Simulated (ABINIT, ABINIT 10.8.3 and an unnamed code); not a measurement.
## Do two plane-wave codes agree on TePb (Fm-3m)?

Aim: repeat a many-body step on TePb (Fm-3m) in a second program.

Main program and level: ABINIT 10.8.3 and the unnamed code; PBE and many-body steps on it, plane waves.

**1. Set-up**

Symmetry: Fm-3m, No. 225, cubic system. Conventional cell: a = 6.462 Å, b = 6.462 Å, c = 6.462 Å, α = 90.00°, β = 90.00°, γ = 90.00°. Nearest to Te lie 6 Pb at 3.23 Å. Nearest to Pb lie 6 Te at 3.23 Å. Farther neighbours and most contacts between anions are not listed.

The cell and positions come from the Crystallography Open Database and are kept as given unless a step says otherwise. Spin-orbit coupling is left out unless a step names it.

**2. Empty states on the mesh, 4×4×4 mesh, 687 bands**

This step: ABINIT 10.8.3; DFT, PBE, plane waves, norm-conserving pseudopotentials.

The sums over transitions need many empty states on a uniform mesh; this step solves for them.

File run.abi:

```
acell 3*1.0 Angstrom
rprim 
  -0.000000000000 3.231000000000 3.231000000000
  3.231000000000 0.000000000000 3.231000000000
  3.231000000000 3.231000000000 0.000000000000
ntypat 2
znucl 52 82
natom 2
typat 1 2
xred 
  0.500000000000 0.500000000000 0.500000000000
  0.000000000000 0.000000000000 0.000000000000
pp_dirpath "pseudos"
pseudos "Te.upf, Pb.upf"
ecut 39
ngkpt 4 4 4
nshiftk 1
shiftk 0 0 0
kptopt 1
chksymbreak 0
iscf -2
irdden 1
istwfk *1
nband 687
nbdbuf 62
tolwfr 1e-09
nstep 60
prtvol 0
indata_prefix "in"
outdata_prefix "out"
tmpdata_prefix "tmp"
```

The run is started by

```
$ OMP_NUM_THREADS=1 mpirun -n 4 abinit run.abi > log
```

Numbers of over 12 decimals in the logs are rounded to 6 here.

Output:

```text
.Version 10.8.3 of ABINIT. v10.8.2 released Aug 2026.

 Symmetries : space group Fm -3 m (#225); Bravais cF (face-center cubic)
[... echo of the input left out ...]
== DATASET  1 ==================================================================
-   mpi_nproc: 4, omp_nthreads: 1 (-1 if OMP is not activated)

--- !DatasetInfo
iteration_state: {dtset: 1, }
dimensions: {natom: 2, nkpt: 8, mband: 687, nsppol: 1, nspinor: 1, nspden: 1, mpw: 5346, }
cutoff_energies: {ecut:  39.0, pawecutdg:  -1.0, }
[...]
9.39435    9.44447    9.50342    9.50346    9.50362    9.51627    9.52038    9.52039
   9.52064    9.53041    9.53747    9.53753    9.53767    9.59923    9.66036    9.66212
   9.66505    9.66765    9.67008    9.68169    9.68876    9.69215    9.69656
 prteigrs : prtvol=0 or 1, do not print more k-points.

== END DATASET(S) ==============================================================
================================================================================

 -outvars: echo values of variables after computation  --------
            nband         687
             nkpt           8
          spgroup         225
 [... the other variables as echoed above ...]

 Calculation completed.
```

Numbers from this step:

```yaml
gap: 0.7388 eV
k_of_the_valence_top: 0.5, 0, 0
k_of_the_conduction_bottom: 0.5, 0, 0
least_direct_gap: 0.7388 eV
k_points_computed: 8
lowest_point_of_the_top_converged_band_above_the_valence_top: 235.8797 eV
```

On this mesh the gap is 0.739 eV.

The density comes from a self-consistent run that is not shown.

**3. Screening, 4×4×4 mesh, 268 bands, screening to 247.6 eV**

The RPA dielectric matrix is built and inverted for each q.

This step: RPA screening on PBE, plane waves, norm-conserving pseudopotentials.

run.abi, as its differences from that of step 2:

```diff
@@ -20,10 +20,11 @@
 chksymbreak 0
-iscf -2
-irdden 1
 istwfk *1
-nband 687
-nbdbuf 62
-tolwfr 1e-09
-nstep 60
-prtvol 0
+occopt 1
+irdwfk 1
+optdriver 3
+nband 268
+ecuteps 9.1
+inclvkb 2
+awtr 1
+symchi 1
 indata_prefix "in"
```

Output:

```text
.Version 10.8.3 of ABINIT. v10.8.2 released Aug 2026.

 Symmetries : space group Fm -3 m (#225); Bravais cF (face-center cubic)
[... echo of the input left out ...]
== DATASET  1 ==================================================================
-   mpi_nproc: 4, omp_nthreads: 1 (-1 if OMP is not activated)

--- !DatasetInfo
iteration_state: {dtset: 1, }
dimensions: {natom: 2, nkpt: 8, mband: 268, nsppol: 1, nspinor: 1, nspden: 1, mpw: 5346, }
cutoff_energies: {ecut:  39.0, pawecutdg:  -1.0, }
electrons: {nelect:   4.60000000E+01, charge:   0.00000000E+00, occopt:   1.00000000E+00, tsmear:   1.00000000E-02, }

 SCREENING: Calculation of the susceptibility and dielectric matrices

 Based on a program developped by R.W. Godby, V. Olevano, G. Onida, and L. Reining.
 Incorporated in ABINIT by V. Olevano, G.-M. Rignanese, and M. Torrent.
.Using double precision arithmetic ; gwpc =  8

[... cell and pseudopotentials left out ...]
--------------------------------------------------------------------------------

 ==== K-mesh for the wavefunctions ====
 Number of points in the irreducible wedge :     8
[... list of points left out ...]
 Together with 48 symmetry operations and time-reversal symmetry
 yields    64 points in the full Brillouin Zone.

 ==== Q-mesh for the screening function ====
 Number of points in the irreducible wedge :     8
[... list of points left out ...]
 Together with 48 symmetry operations and time-reversal symmetry
 yields    64 points in the full Brillouin Zone.

 setmesh: FFT mesh size selected  =    36x   36x   36
          total number of points  =        46656

 vcoul_init : cutoff-mode = AUXILIARY_FUNCTION
 q-points for optical limit:   1
     1)      0.000010    0.000020    0.000030

- screening: taking advantage of time-reversal symmetry
- Maximum band index for partially occupied states nbvw = 23
- Remaining bands to be divided among processors   nbcw = 245
- Number of bands treated by each node ~61

 Number of electrons calculated from density =   46.0000; Expected =   46.0000
 average of density, n =  0.101046
 r_s =    1.3319
 omega_plasma =   30.6631 [eV]

 calculating chi0 at frequencies [eV] :
  1    0.000000E+00    0.000000E+00
  2    0.000000E+00    3.066308E+01

--------------------------------------------------------------------------------
  q-point number  1        q = ( 0.000000, 0.000000, 0.000000) [r.l.u.]
--------------------------------------------------------------------------------
[... chi0 elements left out ...]
 For q-point:  0.000010 0.000020 0.000030
  dielectric constant =  38.5516
  dielectric constant without local fields =  41.2420

  Average fulfillment of the sum rule on Im[epsilon] for q-point    1 :     79.84  [%]
[... wings left out ...]
  q-point number  2        q = ( 0.250000, 0.000000, 0.000000) [r.l.u.]
--------------------------------------------------------------------------------
[... chi0 elements left out ...]
  Average fulfillment of the sum rule on Im[epsilon] for q-point    2 :     86.93  [%]

 [... 6 further q-points ...]
```

This step gave:

| Property | Result |
| --- | --- |
| ε∞ with local fields, on this mesh, along the program's q direction | 38.55 |
| the same without local fields | 41.24 |
| plasma frequency | 30.66 eV |
| plane waves in the screening matrix | 609 |

Local fields lower ε∞ by 7 %.

**4. ABINIT, norm-conserving, Godby-Needs plasmon pole**

The self-energy is evaluated for the states that the input lists, and the levels follow from it, in one-shot runs by the linearised quasiparticle equation.

This step: G0W0 on PBE, plane waves, norm-conserving pseudopotentials.

run.abi, as its differences from that of step 3:

```diff
@@ -23,8 +23,17 @@
 irdwfk 1
-optdriver 3
+optdriver 4
 nband 268
+gwcalctyp 0
+ecutsigx 39
+symsigma 1
+nkptgw 2
+kptgw 
+  0.5000000000 0.0000000000 0.0000000000
+  0.0000000000 0.0000000000 0.0000000000
+bdgw 
+  21 26
+  21 26
 ecuteps 9.1
-inclvkb 2
-awtr 1
-symchi 1
+irdscr 1
+ppmodel 1
 indata_prefix "in"
```

Output:

```text
.Version 10.8.3 of ABINIT. v10.8.2 released Aug 2026.

 Symmetries : space group Fm -3 m (#225); Bravais cF (face-center cubic)
[... echo of the input left out ...]
== DATASET  1 ==================================================================
-   mpi_nproc: 4, omp_nthreads: 1 (-1 if OMP is not activated)

--- !DatasetInfo
iteration_state: {dtset: 1, }
dimensions: {natom: 2, nkpt: 8, mband: 268, nsppol: 1, nspinor: 1, nspden: 1, mpw: 5346, }
cutoff_energies: {ecut:  39.0, pawecutdg:  -1.0, }
electrons: {nelect:   4.60000000E+01, charge:   0.00000000E+00, occopt:   1.00000000E+00, tsmear:   1.00000000E-02, }

 SIGMA: Calculation of the GW corrections

 Based on a program developped by R.W. Godby, V. Olevano, G. Onida, and L. Reining.
 Incorporated in ABINIT by V. Olevano, G.-M. Rignanese, and M. Torrent.
.Using double precision arithmetic ; gwpc =  8

[... cell and pseudopotentials left out ...]
--------------------------------------------------------------------------------

 ==== K-mesh for the wavefunctions ====
 Number of points in the irreducible wedge :     8
[... list of points left out ...]
 Together with 48 symmetry operations and time-reversal symmetry
 yields    64 points in the full Brillouin Zone.

 ==== Q-mesh for screening function ====
 Number of points in the irreducible wedge :     8
[... list of points left out ...]
 Together with 48 symmetry operations and time-reversal symmetry
 yields    64 points in the full Brillouin Zone.

 vcoul_init : cutoff-mode = AUXILIARY_FUNCTION
 q-points for optical limit:   1
     1)      0.000010    0.000020    0.000030
 setmesh: FFT mesh size selected  =    50x   50x   50
          total number of points  =       125000

 Number of electrons calculated from density =   46.0000; Expected =   46.0000
 average of density, n =  0.101046
 r_s =    1.3319
 omega_plasma =   30.6631 [eV]

 === KS Band Gaps ===
  >>>> For spin  1
   Minimum direct gap =   0.7389 [eV], located at k-point      :   0.5000  0.0000  0.0000
   Fundamental gap    =   0.7389 [eV], Top of valence bands at :   0.5000  0.0000  0.0000
                                       Bottom of conduction at :   0.5000  0.0000  0.0000
 SIGMA fundamental parameters:
 PLASMON POLE MODEL  1
 number of plane-waves for SigmaX                 5209
 number of plane-waves for SigmaC and W            609
 number of plane-waves for wavefunctions          5209
 number of bands                                   268
 number of independent spin polarizations            1
 number of spinorial components                      1
 number of k-points in IBZ                           8
 number of q-points in IBZ                           8
 number of symmetry operations                      48
 number of k-points in BZ                           64
 number of q-points in BZ                           64
 number of frequencies for dSigma/dE                 9
 frequency step for dSigma/dE [eV]                0.25
 number of omega for Sigma on real axis              0
 max omega for Sigma on real axis  [eV]           0.00
 zcut for avoiding poles [eV]                     0.10

 EPSILON^-1 parameters (SCR file):
 dimension of the eps^-1 matrix on file            609
 dimension of the eps^-1 matrix used               609
 number of plane-waves for wavefunctions          5209
 number of bands                                   268
 number of q-points in IBZ                           8
 number of frequencies                               2
 number of real frequencies                          1
 number of imag frequencies                          1

 matrix elements of self-energy operator (all in [eV])

 Perturbative Calculation

--- !SelfEnergy_ee
iteration_state: {dtset: 1, }
kpoint     : [   0.500,    0.000,    0.000, ]
spin       : 1
KS_gap     :    0.739
QP_gap     :    0.928
Delta_QP_KS:    0.189
data: !SigmaeeData |
     Band     E0 <VxcDFT>   SigX SigC(E0)      Z dSigC/dE  Sig(E)    E-E0       E
       21   6.340 -12.692 -14.527   1.090   0.789  -0.267 -13.280  -0.588   5.753
       22   6.340 -12.692 -14.527   1.090   0.789  -0.267 -13.280  -0.588   5.753
       23   7.229 -13.010 -13.885   0.338   0.798  -0.253 -13.438  -0.428   6.801
       24   7.968 -10.337  -7.126  -3.507   0.808  -0.237 -10.576  -0.239   7.728
       25   8.507 -10.665  -7.476  -3.479   0.806  -0.241 -10.899  -0.234   8.272
       26   8.507 -10.665  -7.476  -3.479   0.806  -0.241 -10.899  -0.234   8.272

--- !SelfEnergy_ee
iteration_state: {dtset: 1, }
kpoint     : [   0.000,    0.000,    0.000, ]
spin       : 1
KS_gap     :    5.425
QP_gap     :    5.937
Delta_QP_KS:    0.512
data: !SigmaeeData |
     Band     E0 <VxcDFT>   SigX SigC(E0)      Z dSigC/dE  Sig(E)    E-E0       E
[...]
24  11.309 -11.610  -7.068  -4.655   0.791  -0.264 -11.699  -0.089  11.219
       25  11.309 -11.610  -7.068  -4.655   0.791  -0.264 -11.699  -0.089  11.219
       26  11.309 -11.610  -7.068  -4.655   0.791  -0.264 -11.699  -0.089  11.219

== END DATASET(S) ==============================================================
================================================================================

 -outvars: echo values of variables after computation  --------
           etotal      0.0000000000E+00
            nband         268
             nkpt           8
          spgroup         225
 [... the other variables as echoed above ...]

 Calculation completed.
```

This step gave:

```yaml
g0w0_gap_on_the_points_computed: 0.9270 eV
starting_gap_on_the_mesh: 0.7388 eV
k_of_the_valence_top: 0.5, 0, 0
k_of_the_conduction_bottom: 0.5, 0, 0
z_at_the_valence_top: 0.798
z_at_the_conduction_bottom: 0.808
least_direct_g0w0_gap_on_the_computed_points: 0.9270 eV
```

The gap on the mesh goes from 0.74 eV to 0.93 eV, a correction of +0.19 eV.

**5. The unnamed code, norm-conserving, Godby-Needs plasmon pole**

This step: unnamed code; G0W0 on PBE, plane waves, norm-conserving pseudopotentials.

G0W0 replaces the xc potential by the self-energy, built once from these orbitals. Only a window of levels is corrected, while the sums run over the empty bands that the input names.

File input.yaml:

```yaml
crystal:
  lattice:
    - [0.0, 3.231, 3.231]
    - [3.231, 0.0, 3.231]
    - [3.231, 3.231, 0.0]
  atoms:
    - { symbol: Te, position: [0.5, 0.5, 0.5] }
    - { symbol: Pb, position: [0.0, 0.0, 0.0] }
kpoints:
  mp_grid: { grid: [4, 4, 4] }
hamiltonian:
  xc: pbe
  pseudopotentials: { kind: nc, accuracy: stringent }
scf:
  occupations: { method: fixed }
gw:
  n_empty_bands: 245
  ecut_chi: 247.62
  qp_bands: [v2, c2]
  qp_kpoints: [[0.5, 0.0, 0.0], [0.0, 0.0, 0.0]]
  screening: { model: godby_needs }
  pair_densities: pseudo
  plasmon_pole_fit_frequency: 30.6631
basis:
  ecutwfc: 1061.24
```

The run is started by

```
$ dft run input.yaml --threads 4 --pin off --max-ram 14745MiB --backend cpu --events-out ev --progress --plain --runs-dir out
```

Output:

```text
Warning: basis.ecutwfc = 1061.24 eV is below the records' recommended 1450 eV, and the density's cutoff is lower with it unless basis.ecutrho_ratio is high enough to keep the records' density cutoff: compare with a run at a higher cutoff
Engine: dft, aarch64-unknown-linux-gnu
Pseudopotentials: kind: nc
Pseudopotential: Te, nc, valence charge 24, recommended cutoff 1450 eV (normal), Te.nc.paw (PseudoDojo's, or run here from an input of PseudoDojo's; its table is named by hamiltonian.pseudopotentials.accuracy)
Pseudopotential: Pb, nc, valence charge 22, recommended cutoff 1197.300995 eV (normal), Pb.nc.paw (PseudoDojo's, or run here from an input of PseudoDojo's; its table is named by hamiltonian.pseudopotentials.accuracy)
Functional definition: PBE
  parameter kappa = 0.804
  parameter beta = 0.066725
  exchange = pbe_x(kappa = kappa, mu = beta*pi^2/3)
  correlation = pbe_c(beta = beta)
Crystal: 2 atoms, lattice volume = 67.459 Å³
Basis set: ecut = 1061.24 eV, 5209 PW (Γ)
Bands: 28, of which v1, the nominal top of the filled ones, is band 23 counted from 1 (22 counted from 0)
Symmetry: 48 space group operations
Space group: Fm-3m (ITA 225), of the structure as read, at distance tolerance 4.1e-5 Å
k-points: 8 of 64
Non-local potential: Te, projectors of the file, l = 0: 2, l = 1: 2, l = 2: 2, l = 3: 2
Non-local potential: Pb, projectors of the file, l = 0: 2, l = 1: 2, l = 2: 2, l = 3: 1
Initial density: superposition of atomic densities (chi_scale 0.1, normalization cell, long waves kept (reshape's long-wave potential 0.00 eV rms))
Initial wavefunctions: pseudopotential atomic-orbital guess
Functional: x = pbe(κ = 0.804, μ = 0.219515), c = pbe(β = 0.066725)
SCF iter   1: F=—  HF=-13342.436308 eV  |F-HF|=—  |Δ(HF+E_count)|=         —  Δρ=3.34e-2  dr2=1.87e0  ethr=3.10e-3  ⟨swp⟩=5.5  Hψ=793  notcnv=0  defer=17
preconditioner: auto → none  [insulator: Δε(μ)=0.998 eV  Ē_g=14.990 eV  n_scr=14 (ndim 8)  ℏωp=20.2 eV  f_vac=0.040  ε∞_Penn≈2.8]
SCF iter   2: F=—  HF=-13341.857908 eV  |F-HF|=—  |Δ(HF+E_count)|=   5.78e-1  Δρ=1.54e-2  dr2=1.63e-1  ethr=3.10e-3  ⟨swp⟩=3.2  Hψ=419  notcnv=0  defer=17
SCF iter   3: F=—  HF=-13341.811416 eV  |F-HF|=—  |Δ(HF+E_count)|=   4.65e-2  Δρ=4.91e-3  dr2=7.79e-3  ethr=3.54e-4  ⟨swp⟩=3.4  Hψ=458  notcnv=0  defer=19
SCF iter   4: F=—  HF=-13341.813611 eV  |F-HF|=—  |Δ(HF+E_count)|=   2.19e-3  Δρ=1.19e-3  dr2=4.28e-4  ethr=1.69e-5  ⟨swp⟩=3.0  Hψ=392  notcnv=0  defer=19
SCF iter   5: F=—  HF=-13341.813456 eV  |F-HF|=—  |Δ(HF+E_count)|=   1.56e-4  Δρ=4.30e-4  dr2=5.10e-5  ethr=9.31e-7  ⟨swp⟩=2.0  Hψ=412  notcnv=0  defer=19
SCF iter   6: F=—  HF=-13341.813438 eV  |F-HF|=—  |Δ(HF+E_count)|=   1.73e-5  Δρ=9.05e-5  dr2=2.65e-6  ethr=1.11e-7  ⟨swp⟩=2.2  Hψ=404  notcnv=0  defer=18
SCF iter   7: F=-13341.813438 eV  HF=-13341.813438 eV  |F-HF|=3.26e-8  |Δ(HF+E_count)|=   7.96e-7  Δρ=1.09e-5  dr2=3.40e-8  ethr=2.17e-10  ⟨swp⟩=11.9  Hψ=1449  notcnv=0
SCF 1 converged in 7 iterations: F = -13341.813438 eV  dr2 = 3.40e-8
NSCF: frozen V_eff on 8 k-points
G₀W₀ screening: q 1/8
[... further progress lines ...]
NSCF: frozen V_eff on 1 k-points
SCF converged after 7 iterations
Free energy (F): -13341.813438 eV
Harris-Foulkes:  -13341.813438 eV  (|F-HF|=3.26e-8)
Internal energy: -13341.813438 eV  (E = F + TS)
E sigma→0 (E₀):  -13341.813438 eV
Fermi energy:    10.579828 eV
--- Per-component energies (eV) ---
  E_band       = -1829.698460
  E_kinetic    = 4177.164509
  E_local      = -13240.139833  (includes V_loc(G=0)·N_el)
  E_nonlocal   = -11.851318
  E_hartree    = 4339.081124
  E_xc         = -1909.060962
  E_vxc        = -1433.041004  (∫ρ·V_xc dr)
  E_ewald      = -6697.006957
  E_smearing   = -0.000000  (= −TS)
  E_closure    = -0.000000  (closes the sum)
  Σ components = -13341.813438   (vs F -13341.813438, Δ=0.00e0)
--- Band table (eV; the first three rows and the last of 8) ---
  k-point 0: bands = [... 19 lower, 4.9762, 9.2355, 9.2355, 9.2355, 14.6599, 14.6599, 14.6599, 16.4103, ... 1 higher]
  k-point 1: bands = [... 19 lower, 3.5646, 9.3988, 9.3988, 9.9259, 12.7057, 13.0374, 13.0374, 16.5515, ... 1 higher]
  k-point 2: bands = [... 19 lower, 1.9943, 9.6927, 9.6927, 10.5798, 11.3181, 11.8582, 11.8582, 18.9660, ... 1 higher]
  k-point 7: bands = [... 19 lower, 2.5967, 6.8001, 6.8001, 10.2219, 12.2564, 15.8108, 15.8108, 17.4352, ... 1 higher]
--- G₀W₀: ω_p = 30.6631 eV, 64 q-points, 245 empty bands' worth ---
  eigenvalues of the whole cell's RPA ε∞ on this k-mesh (on a slab, of 1 + 4πα/V) = 38.5713, 38.5713, 38.5713; static W/v taken at q = 0 is 0.025926
  GN-PPA: 7847198/22924137 pairs with Re ω̃² < 0 across q-mesh
  bands read: the sum over 268 bands ends inside a degenerate multiplet in 5 slots, whose members it reads at an even weight; the widest, k=0: bands 268 to 270 (counted from 1) at 1/3 each
    ik  band        ε_KS         Σx   Σc(E_QP)       V_xc       Z   E_QP_lin       E_QP  E_QP is
     0    22      9.2355   -14.4459     1.5086   -12.3235  0.7853     8.6193     8.6217  root
     0    23      9.2355   -14.4459     1.5086   -12.3235  0.7853     8.6193     8.6217  root
     0    24     14.6599    -7.0718    -4.6566   -11.6111  0.7914    14.5425    14.5425  root
     0    25     14.6599    -7.0718    -4.6566   -11.6111  0.7914    14.5425    14.5425  root
     2    22      9.6927   -14.6365     1.3397   -12.6918  0.7877     9.0856     9.0877  root
     2    23     10.5798   -13.9921     0.5016   -13.0089  0.7966    10.0972    10.0982  root
     2    24     11.3181    -7.1275    -3.4904   -10.3362  0.8065    11.0368    11.0363  root
     2    25     11.8582    -7.4795    -3.4344   -10.6651  0.8050    11.6097    11.6093  root
```

It took 57 s on 4 threads; peak memory 1.4 GiB; 3.7 min of CPU time.

In the SCF lines HF is the Harris–Foulkes energy and dr2 the Hartree energy of the density residual, in eV; the loop may stop once dr2 is under the threshold and the program's other checks hold. Hψ counts applications of the Hamiltonian.

This step gave:

* G0W0 gap on the points computed: 0.9381 eV
* starting gap on the mesh: 0.7382 eV
* Z at the valence top: 0.7966
* Z at the conduction bottom: 0.8065
* k of the valence top: 0, 0, -0.5
* k of the conduction bottom: 0, 0, -0.5
* gap by the linearised equation: 0.9395 eV

Against G0W0 in ABINIT (4×4×4 mesh, 268 bands, screening to 247.6 eV, Godby-Needs plasmon pole), the gap moves by +0.011 eV.

(Part 1 of 2 ends here.)

[Paths, hosts, dates, memory and timing lines, banners, echoed tables and standing remarks are left out of the program output.]

[Logs are printed without paths, hosts, clocks, repeated set-up lines and the standing remarks that a program may print on its own settings, such as how far it seeks lower states.]

[Runs of the session that timed out or met a known fault of the program may be left out.]

[Hosts, paths, dates, database ids (printed as entryN), source tags and the programs' standing remarks are cut or masked in the printed files.]

[G0W0 gaps are taken among the corrected bands and points alone; a level outside them can change the order at an edge.]

[Where the unnamed code stands beside ABINIT at settings called matched, ABINIT's density can come from a denser mesh and the files from another edition; pairs whose starting gaps differed by over 0.03 eV were left out, so agreement reads better than it is.]
